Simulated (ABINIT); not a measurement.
Related calculations, starting from SnO2 (Cassiterite).

```cif
data_structure
_symmetry_space_group_name_H-M 'P 1'
_symmetry_Int_Tables_number 1
_cell_length_a 4.7380
_cell_length_b 4.7380
_cell_length_c 3.1865
_cell_angle_alpha 90.000
_cell_angle_beta 90.000
_cell_angle_gamma 90.000
_cell_volume 71.53
loop_
_atom_site_label
_atom_site_type_symbol
_atom_site_fract_x
_atom_site_fract_y
_atom_site_fract_z
_atom_site_occupancy
Sn1 Sn 0.00000 0.00000 0.00000 1
Sn2 Sn 0.50000 0.50000 0.50000 1
O3 O 0.30710 0.30710 0.00000 1
O4 O 0.19290 0.80710 0.50000 1
O5 O 0.69290 0.69290 0.00000 1
O6 O 0.80710 0.19290 0.50000 1
```

The cell and positions come from the Crystallography Open Database and are kept as given unless a step says otherwise.

G0W0 on PBE (2×2×4 mesh, Godby-Needs plasmon pole), bands and screening cutoff raised together. Program: ABINIT 10.8.3.

| run | 1000 / bands | G0W0 gap (eV) |
| --- | --- | --- |
| 398 bands, screening to 274.8 eV | 2.513 | 2.758 |
| 284 bands, screening to 214.4 eV | 3.521 | 2.720 |
| 203 bands, screening to 164.9 eV | 4.926 | 2.668 |
| 143 bands, screening to 123.5 eV | 6.993 | 2.641 |
| 79 bands, screening to 68.6 eV | 12.66 | 2.714 |

**Question.** Fit the values against 1000 / bands by a straight line and predict the withheld run, 106 bands, screening to 93.3 eV (1000 / bands = 9.434). How good is the prediction?

Least squares: the means are x = 6.122 and y = 2.700 eV; Σ(x − x̄)(y − ȳ) = -0.183 and Σ(x − x̄)² = 64.7, so the slope is -0.002828.

G0W0: 2.718 −0.00283 x eV, with an r.m.s. residual of 0.040 eV. It predicts 2.691 eV; the run gave 2.652 eV, a miss of −0.039 eV, 33 % of the range of the series. The form is too simple for this series: the cheapest rung is not yet where the law holds.

With all rows in place the slope between neighbours lies between -0.03768 and +0.01923, so the series is no line and its intercept is not to be trusted.

Limits: not at the basis limit; no spin-orbit coupling; coarse k mesh.

Measured cost of this study's runs, whether or not they are used above (ABINIT, PBE, SnO2, 6 atoms, cutoff 42 Ha), all on 8 MPI ranks of Arm Neoverse V1, shared host:

| run | k-mesh | bands | screening cutoff | frequencies | wall time |
| --- | --- | --- | --- | --- | --- |
| SCF | 4×4×6 | – | – | – | 38 s |
| states at fixed density | 2×2×4 | 436 | – | – | 7.5 min |
| screening | 2×2×4 | 79 | 2.5 Ha | plasmon pole | 21 s |
| G0W0 self-energy | 2×2×4 | 79 | 2.5 Ha | plasmon pole | 6.7 s |
| screening | 2×2×4 | 106 | 3.4 Ha | plasmon pole | 32 s |
| G0W0 self-energy | 2×2×4 | 106 | 3.4 Ha | plasmon pole | 9.9 s |
| screening | 2×2×4 | 143 | 4.5 Ha | plasmon pole | 51 s |
| G0W0 self-energy | 2×2×4 | 143 | 4.5 Ha | plasmon pole | 16 s |
| screening | 2×2×4 | 203 | 6.1 Ha | plasmon pole | 1.8 min |
| G0W0 self-energy | 2×2×4 | 203 | 6.1 Ha | plasmon pole | 38 s |
| screening | 2×2×4 | 284 | 7.9 Ha | plasmon pole | 4.8 min |
| G0W0 self-energy | 2×2×4 | 284 | 7.9 Ha | plasmon pole | 2 min |
| screening | 2×2×4 | 398 | 10.1 Ha | plasmon pole | 9.7 min |
| G0W0 self-energy | 2×2×4 | 398 | 10.1 Ha | plasmon pole | 5.8 min |

Each time is that of one step. Some steps read the files of earlier runs, which need not all be listed here.

[Paths, hosts, dates, memory and timing lines, banners, echoed tables and standing remarks are left out of the program output.]

[Logs are printed without paths, hosts, clocks, repeated set-up lines and the standing remarks that a program may print on its own settings, such as how far it seeks lower states.]

[Runs of the session that timed out or met a known fault of the program may be left out.]

[Hosts, paths, dates, database ids (printed as entryN), source tags and the programs' standing remarks are cut or masked in the printed files.]

[G0W0 gaps are taken among the corrected bands and points alone; a level outside them can change the order at an edge.]

[Where the unnamed code stands beside ABINIT at settings called matched, ABINIT's density can come from a denser mesh and the files from another edition; pairs whose starting gaps differed by over 0.03 eV were left out, so agreement reads better than it is.]
